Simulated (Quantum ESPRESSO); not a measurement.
# Strain and the band edges of AgI (Iodargyrite)

Wanted: volume and shear deformation potentials of AgI (Iodargyrite), with elastic constants from the same runs.

Method: DFT PBEsol, scalar-relativistic, plane waves, PseudoDojo norm-conserving pseudopotentials, in Quantum ESPRESSO 7.5.

Report form: the programs' logs are mostly left out.

The database entry behind the starting cell is an old determination (1935), so it need not match the best structure at ambient conditions.

## (1) The starting structure

Symmetry: P6_3mc, No. 186, hexagonal system. Conventional cell: a = 4.590 Å, b = 4.590 Å, c = 7.520 Å, α = 90.00°, β = 90.00°, γ = 120.00°. Ag has 4 I at 2.78 to 2.82 Å nearest. Nearest to I lie 4 Ag at 2.78 to 2.82 Å. Farther neighbours and most contacts between anions are not listed.

## (2) Ground state

The self-consistent density of the unstrained cell, on which its band runs build.

Contents of scf.in:

```
&control
   calculation = 'scf'
   prefix = 'x'
   outdir = './tmp'
   pseudo_dir = './pseudo'
   tprnfor = .true.
   tstress = .true.
/
&system
   ibrav = 0
   nat = 4
   ntyp = 2
   ecutwfc = 82.0
   occupations = 'fixed'
   nbnd = 28
/
&electrons
   conv_thr = 1.0d-12
   mixing_beta = 0.7
   electron_maxstep = 100
/
ATOMIC_SPECIES
 Ag    107.8682  Ag.upf
 I     126.9045  I.upf
CELL_PARAMETERS angstrom
     4.590000000    0.000000000    0.000000000
    -2.295000000    3.975057000    0.000000000
     0.000000000    0.000000000    7.520000000
ATOMIC_POSITIONS crystal
 Ag     0.666667000   0.333333000   0.630000000
 Ag     0.333333000   0.666667000   0.130000000
 I      0.666667000   0.333333000   0.000000000
 I      0.333333000   0.666667000   0.500000000
K_POINTS automatic
 9 9 4 0 0 0
```

On the command line:

```bash
> OMP_NUM_THREADS=1 mpirun -n 4 pw.x -nk 4 -in scf.in > scf.out
```

Run time: 37 s. Hardware: 4 MPI ranks of Intel Xeon 6975P-C (Granite Rapids), shared host; peak memory 0.2 GiB.

Numbers from this step:

* free energy: -9135.5554 eV
* energy per atom: -2283.8889 eV
* volume per atom: 34.30 Å³
* pressure: -0.6427 GPa
* gap on the ground-state mesh: 1.237 eV

At this level the gap is 1.24 eV on the k-mesh of the self-consistent run, which can miss the band edges.

## (3) Effective masses

Central differences along 13 directions give the curvature at each extremum. Two step lengths are used, which the caption names.

Contents of bands.in:

```
&control
  verbosity = 'high'
   calculation = 'bands'
   prefix = 'x'
   outdir = './tmp'
   pseudo_dir = './pseudo'
/
&system
  nbnd = 36
   ibrav = 0
   nat = 4
   ntyp = 2
   ecutwfc = 82.0
   occupations = 'fixed'
/
&electrons
  diago_full_acc = .true.
  diago_thr_init = 1.0d-9
   conv_thr = 1.0d-12
   mixing_beta = 0.7
   electron_maxstep = 100
/
ATOMIC_SPECIES
 Ag    107.8682  Ag.upf
 I     126.9045  I.upf
CELL_PARAMETERS angstrom
     4.590000000    0.000000000    0.000000000
    -2.295000000    3.975057000    0.000000000
     0.000000000    0.000000000    7.520000000
ATOMIC_POSITIONS crystal
 Ag     0.666667000   0.333333000   0.630000000
 Ag     0.333333000   0.666667000   0.130000000
 I      0.666667000   0.333333000   0.000000000
 I      0.333333000   0.666667000   0.500000000
K_POINTS crystal
 106
   0.000000000  0.000000000  0.000000000 1
   0.005844170 -0.002922085  0.000000000 1
   0.000000000  0.005061200  0.000000000 1
   0.000000000  0.000000000  0.009574761 1
   0.004132452  0.001512583  0.000000000 1
   0.004132452 -0.005645035  0.000000000 1
   0.004132452 -0.002066226  0.006770379 1
   0.004132452 -0.002066226 -0.006770379 1
      [... 98 more points cut here ...]
```

On the command line:

```bash
> OMP_NUM_THREADS=1 mpirun -n 4 pw.x -nk 4 -in bands.in > bands.out
```

The job ended after 50 s (4 MPI ranks; peak memory 0.12 GiB; 3.3 min of CPU time).

This step gave:

| Quantity | Value |
| --- | --- |
| gap | 1.237 eV |
| least direct gap at the extrema | 1.237 eV |

Principal masses from central differences at 0.008 and 0.03 1/Å; none where several bands meet, where no mass tensor could be fitted or where the gap at the point is too small for a parabola; 0.04 and 0.08 1/Å away from Γ, extrapolated to zero step, since the plane-wave count jumps with k. Band extrema:

```tsv
band	point	k1	k2	k3	valleys in the zone	degeneracy	E - E_VBM (eV)	direct gap there (eV)	m1 (m_e)	m2 (m_e)	m3 (m_e)	DOS mass of one valley (m_e)	conductivity mass (m_e)	non-parabolicity (1/eV)
conduction	Γ	0	0	0	1	1	1.237	1.237	0.146	0.162	0.162	0.157	0.156	-
valence	Γ	0	0	0	1	2	0	1.237	-	-	-	-	-	-
```

The refined gap is 1.237 eV, within a few meV of the value on the ground-state mesh. Spin–orbit coupling is left out, and with these heavy atoms it can move the edges and change the masses.

## (4) Ground state of the strained cell: uniform, +1 %

Uniform scaling of the cell gives the volume potentials and the stiffness against it.

The cell differs from the one that the last finished run ended in (a 4.590 → 4.636 Å, b 4.590 → 4.636 Å, c 7.520 → 7.595 Å).

Contents of relax.in:

```
&control
   calculation = 'relax'
   prefix = 'x'
   outdir = './tmp'
   pseudo_dir = './pseudo'
   tprnfor = .true.
   tstress = .true.
   forc_conv_thr = 1.5d-04
   etot_conv_thr = 1.0d-06
   nstep = 40
/
&system
   ibrav = 0
   nat = 4
   ntyp = 2
   ecutwfc = 82.0
   occupations = 'fixed'
   nbnd = 28
/
&electrons
   conv_thr = 1.0d-10
   mixing_beta = 0.7
   electron_maxstep = 100
/
&ions
/
ATOMIC_SPECIES
 Ag    107.8682  Ag.upf
 I     126.9045  I.upf
CELL_PARAMETERS angstrom
     4.635900000    0.000000000    0.000000000
    -2.317950000    4.014807570    0.000000000
     0.000000000    0.000000000    7.595200000
ATOMIC_POSITIONS crystal
 Ag     0.666667000   0.333333000   0.630000000
 Ag     0.333333000   0.666667000   0.130000000
 I      0.666667000   0.333333000   0.000000000
 I      0.333333000   0.666667000   0.500000000
K_POINTS automatic
 6 6 4 0 0 0
```

On the command line:

```bash
> OMP_NUM_THREADS=1 mpirun -n 4 pw.x -nk 4 -in relax.in > relax.out
```

Elapsed: 2.1 min, on 4 MPI ranks; peak memory 0.19 GiB; 8.4 min of CPU time.

The steps of the relaxation:

```tsv
step	energy less that of the first step (eV)	largest force (eV/Å)
1	0.0000	0.0706
2	-0.0004	0.0642
3	-0.0008	0.0572
4	-0.0013	0.0469
5	-0.0018	0.0321
6	-0.0023	0.0110
7	-0.0024	0.0005
8	-0.0024	0.0000
```

The atoms that moved most (Å):

```tsv
atom	dx	dy	dz	length
I3	0.000	0.000	0.017	0.017
Ag2	0.000	0.000	-0.017	0.017
Ag1	0.000	0.000	-0.017	0.017
I4	0.000	0.000	0.017	0.017
```

Final coordinates:

```cif
data_structure
_symmetry_space_group_name_H-M 'P 1'
_symmetry_Int_Tables_number 1
_cell_length_a 4.6359
_cell_length_b 4.6359
_cell_length_c 7.5952
_cell_angle_alpha 90.000
_cell_angle_beta 90.000
_cell_angle_gamma 120.000
_cell_volume 141.36
loop_
_atom_site_label
_atom_site_type_symbol
_atom_site_fract_x
_atom_site_fract_y
_atom_site_fract_z
_atom_site_occupancy
Ag1 Ag 0.66667 0.33333 0.62771 1
Ag2 Ag 0.33333 0.66667 0.12771 1
I3 I 0.66667 0.33333 0.00229 1
I4 I 0.33333 0.66667 0.50229 1
```

From the first step to the last the energy fell by 0.002 eV, and the largest move was 0.017 Å (I3 and 3 other atoms alike).

## (5) Strained cell: uniform, +1 %

The levels at the band extrema in this cell.

Contents of bands.in:

```
&control
  verbosity = 'high'
   calculation = 'bands'
   prefix = 'x'
   outdir = './tmp'
   pseudo_dir = './pseudo'
/
&system
  nbnd = 34
   ibrav = 0
   nat = 4
   ntyp = 2
   ecutwfc = 82.0
   occupations = 'fixed'
/
&electrons
  diago_full_acc = .true.
  diago_thr_init = 1.0d-9
   conv_thr = 1.0d-10
   mixing_beta = 0.7
   electron_maxstep = 100
/
ATOMIC_SPECIES
 Ag    107.8682  Ag.upf
 I     126.9045  I.upf
CELL_PARAMETERS angstrom
     4.635900000    0.000000000    0.000000000
    -2.317950000    4.014807570    0.000000000
     0.000000000    0.000000000    7.595200000
ATOMIC_POSITIONS crystal
 Ag     0.666667000   0.333333000   0.627713738
 Ag     0.333333000   0.666667000   0.127713738
 I      0.666667000   0.333333000   0.002286262
 I      0.333333000   0.666667000   0.502286262
K_POINTS crystal
 2
   0.000000000  0.000000000  0.000000000 1
   0.000000000  0.000000000  0.000000000 1
```

On the command line:

```bash
> OMP_NUM_THREADS=1 mpirun -n 4 pw.x -nk 4 -in bands.in > bands.out
```

Elapsed: 3 s, on 4 MPI ranks; peak memory 0.19 GiB.

From the highest filled level of the list; bands 1 to 26 are filled. Levels at the listed points:

```tsv
k1	k2	k3	band 24 (eV)	band 25 (eV)	band 26 (eV)	band 27 (eV)	band 28 (eV)	band 29 (eV)
0	0	0	-0.0671	0	0	1.23	2.557	5.753
0	0	0	-0.0671	0	0	1.23	2.557	5.753
```

## (6) Ground state of the strained cell: uniform, -1 %

The same strain reversed: the difference of the two runs gives the linear term.

The cell differs from the one that the last finished run ended in (a 4.636 → 4.544 Å, b 4.636 → 4.544 Å, c 7.595 → 7.445 Å).

Edit relax.in of step 4 so:

```diff
@@ -30,5 +30,5 @@
 CELL_PARAMETERS angstrom
-     4.635900000    0.000000000    0.000000000
-    -2.317950000    4.014807570    0.000000000
-     0.000000000    0.000000000    7.595200000
+     4.544100000    0.000000000    0.000000000
+    -2.272050000    3.935306430    0.000000000
+     0.000000000    0.000000000    7.444800000
 ATOMIC_POSITIONS crystal
```

On the command line:

```bash
> OMP_NUM_THREADS=1 mpirun -n 4 pw.x -nk 4 -in relax.in > relax.out
```

The job ended after 1.7 min (4 MPI ranks; peak memory 0.19 GiB; 6.8 min of CPU time).

The steps of the relaxation:

```tsv
step	energy less that of the first step (eV)	largest force (eV/Å)
1	0.0000	0.0918
2	-0.0006	0.0801
3	-0.0013	0.0674
4	-0.0020	0.0488
5	-0.0026	0.0221
6	-0.0028	0.0010
7	-0.0028	0.0000
```

The atoms that moved most (Å):

```tsv
atom	dx	dy	dz	length
Ag1	0.000	0.000	-0.016	0.016
I4	0.000	0.000	0.016	0.016
I3	0.000	0.000	0.016	0.016
Ag2	0.000	0.000	-0.016	0.016
```

The relaxed structure:

```cif
data_structure
_symmetry_space_group_name_H-M 'P 1'
_symmetry_Int_Tables_number 1
_cell_length_a 4.5441
_cell_length_b 4.5441
_cell_length_c 7.4448
_cell_angle_alpha 90.000
_cell_angle_beta 90.000
_cell_angle_gamma 120.000
_cell_volume 133.13
loop_
_atom_site_label
_atom_site_type_symbol
_atom_site_fract_x
_atom_site_fract_y
_atom_site_fract_z
_atom_site_occupancy
Ag1 Ag 0.66667 0.33333 0.62788 1
Ag2 Ag 0.33333 0.66667 0.12788 1
I3 I 0.66667 0.33333 0.00212 1
I4 I 0.33333 0.66667 0.50212 1
```

The relaxation ends 0.7 meV an atom lower, with a largest force of 2.4e-5 eV/Å.

## (7) Strained cell: uniform, -1 %

Contents of bands.in:

```
&control
  verbosity = 'high'
   calculation = 'bands'
   prefix = 'x'
   outdir = './tmp'
   pseudo_dir = './pseudo'
/
&system
  nbnd = 34
   ibrav = 0
   nat = 4
   ntyp = 2
   ecutwfc = 82.0
   occupations = 'fixed'
/
&electrons
  diago_full_acc = .true.
  diago_thr_init = 1.0d-9
   conv_thr = 1.0d-10
   mixing_beta = 0.7
   electron_maxstep = 100
/
ATOMIC_SPECIES
 Ag    107.8682  Ag.upf
 I     126.9045  I.upf
CELL_PARAMETERS angstrom
     4.544100000    0.000000000    0.000000000
    -2.272050000    3.935306430    0.000000000
     0.000000000    0.000000000    7.444800000
ATOMIC_POSITIONS crystal
 Ag     0.666667000   0.333333000   0.627877693
 Ag     0.333333000   0.666667000   0.127877693
 I      0.666667000   0.333333000   0.002122307
 I      0.333333000   0.666667000   0.502122307
K_POINTS crystal
 2
   0.000000000  0.000000000  0.000000000 1
   0.000000000  0.000000000  0.000000000 1
```

On the command line:

```bash
> OMP_NUM_THREADS=1 mpirun -n 4 pw.x -nk 4 -in bands.in > bands.out
```

Elapsed: 2.7 s, on 4 MPI ranks; peak memory 0.19 GiB; 10 s of CPU time.

From the highest filled level of the list; bands 1 to 26 are filled. Levels at the listed points:

```tsv
k1	k2	k3	band 24 (eV)	band 25 (eV)	band 26 (eV)	band 27 (eV)	band 28 (eV)	band 29 (eV)
0	0	0	-0.0763	0	0	1.227	2.518	5.655
0	0	0	-0.0763	0	0	1.227	2.518	5.655
```

## (8) Ground state of the strained cell: along x, +1 %

A stretch along x gives the potentials and stresses for that axis.

The cell differs from the one that the last finished run ended in (a 4.544 → 4.636 Å, b 4.544 → 4.602 Å, c 7.445 → 7.520 Å, γ 120.0 → 120.2°).

Edit relax.in of step 6 so:

```diff
@@ -30,5 +30,5 @@
 CELL_PARAMETERS angstrom
-     4.544100000    0.000000000    0.000000000
-    -2.272050000    3.935306430    0.000000000
-     0.000000000    0.000000000    7.444800000
+     4.635900000    0.000000000    0.000000000
+    -2.317950000    3.975057000    0.000000000
+     0.000000000    0.000000000    7.520000000
 ATOMIC_POSITIONS crystal
```

On the command line:

```bash
> OMP_NUM_THREADS=1 mpirun -n 4 pw.x -nk 4 -in relax.in > relax.out
```

It took 3 min on 4 MPI ranks; peak memory 0.21 GiB.

The steps of the relaxation:

```tsv
step	energy less that of the first step (eV)	largest force (eV/Å)
1	0.0000	0.1068
2	-0.0009	0.0958
3	-0.0017	0.0838
4	-0.0028	0.0663
5	-0.0039	0.0410
6	-0.0046	0.0053
7	-0.0046	0.0012
```

The atoms that moved most (Å):

```tsv
atom	dx	dy	dz	length
I3	0.000	0.008	0.022	0.023
I4	0.000	-0.008	0.022	0.023
Ag2	0.000	-0.006	-0.022	0.022
Ag1	0.000	0.006	-0.022	0.022
```

Final coordinates:

```cif
data_structure
_symmetry_space_group_name_H-M 'P 1'
_symmetry_Int_Tables_number 1
_cell_length_a 4.6359
_cell_length_b 4.6015
_cell_length_c 7.5200
_cell_angle_alpha 90.000
_cell_angle_beta 90.000
_cell_angle_gamma 120.247
_cell_volume 138.58
loop_
_atom_site_label
_atom_site_type_symbol
_atom_site_fract_x
_atom_site_fract_y
_atom_site_fract_z
_atom_site_occupancy
Ag1 Ag 0.66740 0.33480 0.62713 1
Ag2 Ag 0.33260 0.66520 0.12713 1
I3 I 0.66766 0.33532 0.00287 1
I4 I 0.33234 0.66468 0.50287 1
```

The relaxation ends 1.2 meV an atom lower, with a largest force of 0.0012 eV/Å.

## (9) Strained cell: along x, +1 %

Contents of bands.in:

```
&control
  verbosity = 'high'
   calculation = 'bands'
   prefix = 'x'
   outdir = './tmp'
   pseudo_dir = './pseudo'
/
&system
  nbnd = 34
   ibrav = 0
   nat = 4
   ntyp = 2
   ecutwfc = 82.0
   occupations = 'fixed'
/
&electrons
  diago_full_acc = .true.
  diago_thr_init = 1.0d-9
   conv_thr = 1.0d-10
   mixing_beta = 0.7
   electron_maxstep = 100
/
ATOMIC_SPECIES
 Ag    107.8682  Ag.upf
 I     126.9045  I.upf
CELL_PARAMETERS angstrom
     4.635900000    0.000000000    0.000000000
    -2.317950000    3.975057000    0.000000000
     0.000000000    0.000000000    7.520000000
ATOMIC_POSITIONS crystal
 Ag     0.667398484   0.334795968   0.627132620
 Ag     0.332601516   0.665204032   0.127132620
 I      0.667662894   0.335324787   0.002867380
 I      0.332337106   0.664675213   0.502867380
K_POINTS crystal
 2
   0.000000000  0.000000000  0.000000000 1
   0.000000000  0.000000000  0.000000000 1
```

On the command line:

```bash
> OMP_NUM_THREADS=1 mpirun -n 4 pw.x -nk 4 -in bands.in > bands.out
```

It took 3 s on 4 MPI ranks; peak memory 0.19 GiB; 11 s of CPU time.

From the highest filled level of the list; bands 1 to 26 are filled. Levels at the listed points:

```tsv
k1	k2	k3	band 24 (eV)	band 25 (eV)	band 26 (eV)	band 27 (eV)	band 28 (eV)	band 29 (eV)
0	0	0	-0.0739	-0.014	0	1.225	2.511	5.666
0	0	0	-0.0739	-0.014	0	1.225	2.511	5.666
```

## (10) Ground state of the strained cell: along x, -1 %

The cell differs from the one that the last finished run ended in (a 4.636 → 4.544 Å, b 4.602 → 4.579 Å, γ 120.2 → 119.8°).

Edit relax.in of step 8 so:

```diff
@@ -30,4 +30,4 @@
 CELL_PARAMETERS angstrom
-     4.635900000    0.000000000    0.000000000
-    -2.317950000    3.975057000    0.000000000
+     4.544100000    0.000000000    0.000000000
+    -2.272050000    3.975057000    0.000000000
      0.000000000    0.000000000    7.520000000
```

On the command line:

```bash
> OMP_NUM_THREADS=1 mpirun -n 4 pw.x -nk 4 -in relax.in > relax.out
```

It took 2.7 min on 4 MPI ranks; peak memory 0.2 GiB.

Step by step:

```tsv
step	energy less that of the first step (eV)	largest force (eV/Å)
1	0.0000	0.0694
2	-0.0004	0.0622
3	-0.0007	0.0543
4	-0.0011	0.0425
5	-0.0016	0.0249
6	-0.0018	0.0014
7	-0.0018	0.0013
```

The atoms that moved most (Å):

```tsv
atom	dx	dy	dz	length
I3	0.000	-0.008	0.011	0.014
I4	0.000	0.008	0.011	0.014
Ag2	0.000	0.006	-0.011	0.013
Ag1	0.000	-0.006	-0.011	0.013
```

Final coordinates:

```xyz
4
Lattice="4.5441 0.0000 0.0000 -2.2721 3.9751 0.0000 0.0000 0.0000 7.5200" Properties=species:S:1:pos:R:3 pbc="T T T"
Ag    2.2721    1.3188    4.7264
Ag    0.0000    2.6563    0.9664
I     2.2721    1.3169    0.0112
I     0.0000    2.6582    3.7712
```

The relaxation ends 0.4 meV an atom lower, with a largest force of 0.0013 eV/Å.

## (11) Strained cell: along x, -1 %

Edit bands.in of step 9 so:

```diff
@@ -26,10 +26,10 @@
 CELL_PARAMETERS angstrom
-     4.635900000    0.000000000    0.000000000
-    -2.317950000    3.975057000    0.000000000
+     4.544100000    0.000000000    0.000000000
+    -2.272050000    3.975057000    0.000000000
      0.000000000    0.000000000    7.520000000
 ATOMIC_POSITIONS crystal
- Ag     0.667398484   0.334795968   0.627132620
- Ag     0.332601516   0.665204032   0.127132620
- I      0.667662894   0.335324787   0.002867380
- I      0.332337106   0.664675213   0.502867380
+ Ag     0.665878877   0.331756754   0.628510987
+ Ag     0.334121123   0.668243246   0.128510987
+ I      0.665642955   0.331284910   0.001489013
+ I      0.334357045   0.668715090   0.501489013
 K_POINTS crystal
```

On the command line:

```bash
> OMP_NUM_THREADS=1 mpirun -n 4 pw.x -nk 4 -in bands.in > bands.out
```

Wall time 2.8 s (4 MPI ranks); peak memory 0.19 GiB; 11 s of CPU time.

From the highest filled level of the list; bands 1 to 26 are filled. Levels at the listed points:

```tsv
k1	k2	k3	band 24 (eV)	band 25 (eV)	band 26 (eV)	band 27 (eV)	band 28 (eV)	band 29 (eV)
0	0	0	-0.082	-0.0139	0	1.217	2.554	5.666
0	0	0	-0.082	-0.0139	0	1.217	2.554	5.666
```

[end of part 1 of 2]

[Launcher and loader lines and one remark on files are left out of these logs.]

[Logs are printed without paths, hosts, clocks, repeated set-up lines and the standing remarks that a program may print on its own settings, such as how far it seeks lower states.]

[Hosts, paths, dates, database ids (printed as entryN), source tags and the programs' standing remarks are cut or masked in the printed files.]
